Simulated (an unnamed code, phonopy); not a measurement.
## CuI (Marshite): zero-point energy against volume, fitted and tested on a withheld row

The database entry behind the starting cell differs from later determinations by our own check (about 0.15 % long (mineral sample)), so it need not match the best structure at ambient conditions.

System: CuI (Marshite), 1 Cu and 1 I in the cell, space group F-43m. From the study “CuI (Marshite, F-43m): phonons against volume”.

Method: DFT PBE, scalar-relativistic, plane waves, PAW (unnamed code). Settings shared by all rows: cutoff 420 eV. The log warns that the k-mesh is coarse for the response calculation and asks for a check on a denser one.

Results; the value marked ? is withheld:

```
volume (Å³/atom)  zero-point energy (meV/atom)
          27.237                        19.085
          27.659                        18.498
           28.08                        17.919
          28.501                        17.352
          28.922                        16.789
          29.484                             ?
```

Q: Fit the rows given and predict the zero-point energy at volume = 29.484 Å³/atom.

**Law.** The zero-point energy is half the sum of ħω, so with a mean Grüneisen parameter its logarithm is a straight line in u = ln(V/28.501). In symbols, ln E_zp = c0 + c1 u, with zero-point energy in meV/atom.

**Fit.** Least squares on 5 rows: the means are -0.015114 for u and 2.88538 for ln E_zp; the sums about the means are Sxx = 0.00225139 and Sxy = -0.00480681. So c1 = Sxy/Sxx = -2.13504 and c0 = 2.88538 − c1 × (-0.015114) = 2.85311.

```
volume (Å³/atom)          u  ln E_zp  computed      fit  computed − fit
          27.237  -0.045363   2.9489    19.085  19.1052         -0.0202
          27.659  -0.029988   2.9177    18.498  18.4883          0.0097
           28.08  -0.014882   2.8859    17.919  17.9015          0.0175
          28.501          0   2.8537    17.352  17.3416          0.0104
          28.922   0.014663   2.8207    16.789  16.8071         -0.0181
```

The slope gives a mean γ = −c1 = 2.14, weighted by frequency.

**Prediction.** At volume = 29.484 Å³/atom, u = 0.033909, the fit gives ln E_zp = 2.7807, so the law predicts 16.1305 meV/atom. The computed value is 16.053 meV/atom, 0.0775 below the prediction (0.5 % of it). The row lies beyond the fitted rows, so this is an extrapolation.

So the prediction fails: the law follows the fitted rows but not this one.

Wall times in the study that this comes from, which may hold more runs than are used here (unnamed code, CuI, 2 atoms, cutoff 420 eV), all on 4 threads of Arm Neoverse V1, shared host:

| run | level | k-mesh | q-mesh | runs | wall time |
| --- | --- | --- | --- | --- | --- |
| SCF | PBE, spin-polarised | 6×6×6 | – | 1 | 3.1 s |
| cell relaxation | PBE | 8×8×8 | – | 2 | 4.3 to 4.8 s each |
| DFPT phonons | PBE | 8×8×8 | 4×4×4 | 6 | 3.2 to 3.4 min each |
| SCF | PBE | 8×8×8 | – | 5 | 1.1 to 1.2 s each |

[Logs are printed without paths, hosts, clocks, repeated set-up lines and the standing remarks that a program may print on its own settings, such as how far it seeks lower states.]

[Hosts, paths, dates, database ids (printed as entryN), source tags and the programs' standing remarks are cut or masked in the printed files.]

[A step with changed settings may run another functional than the one named; its input shows which.]
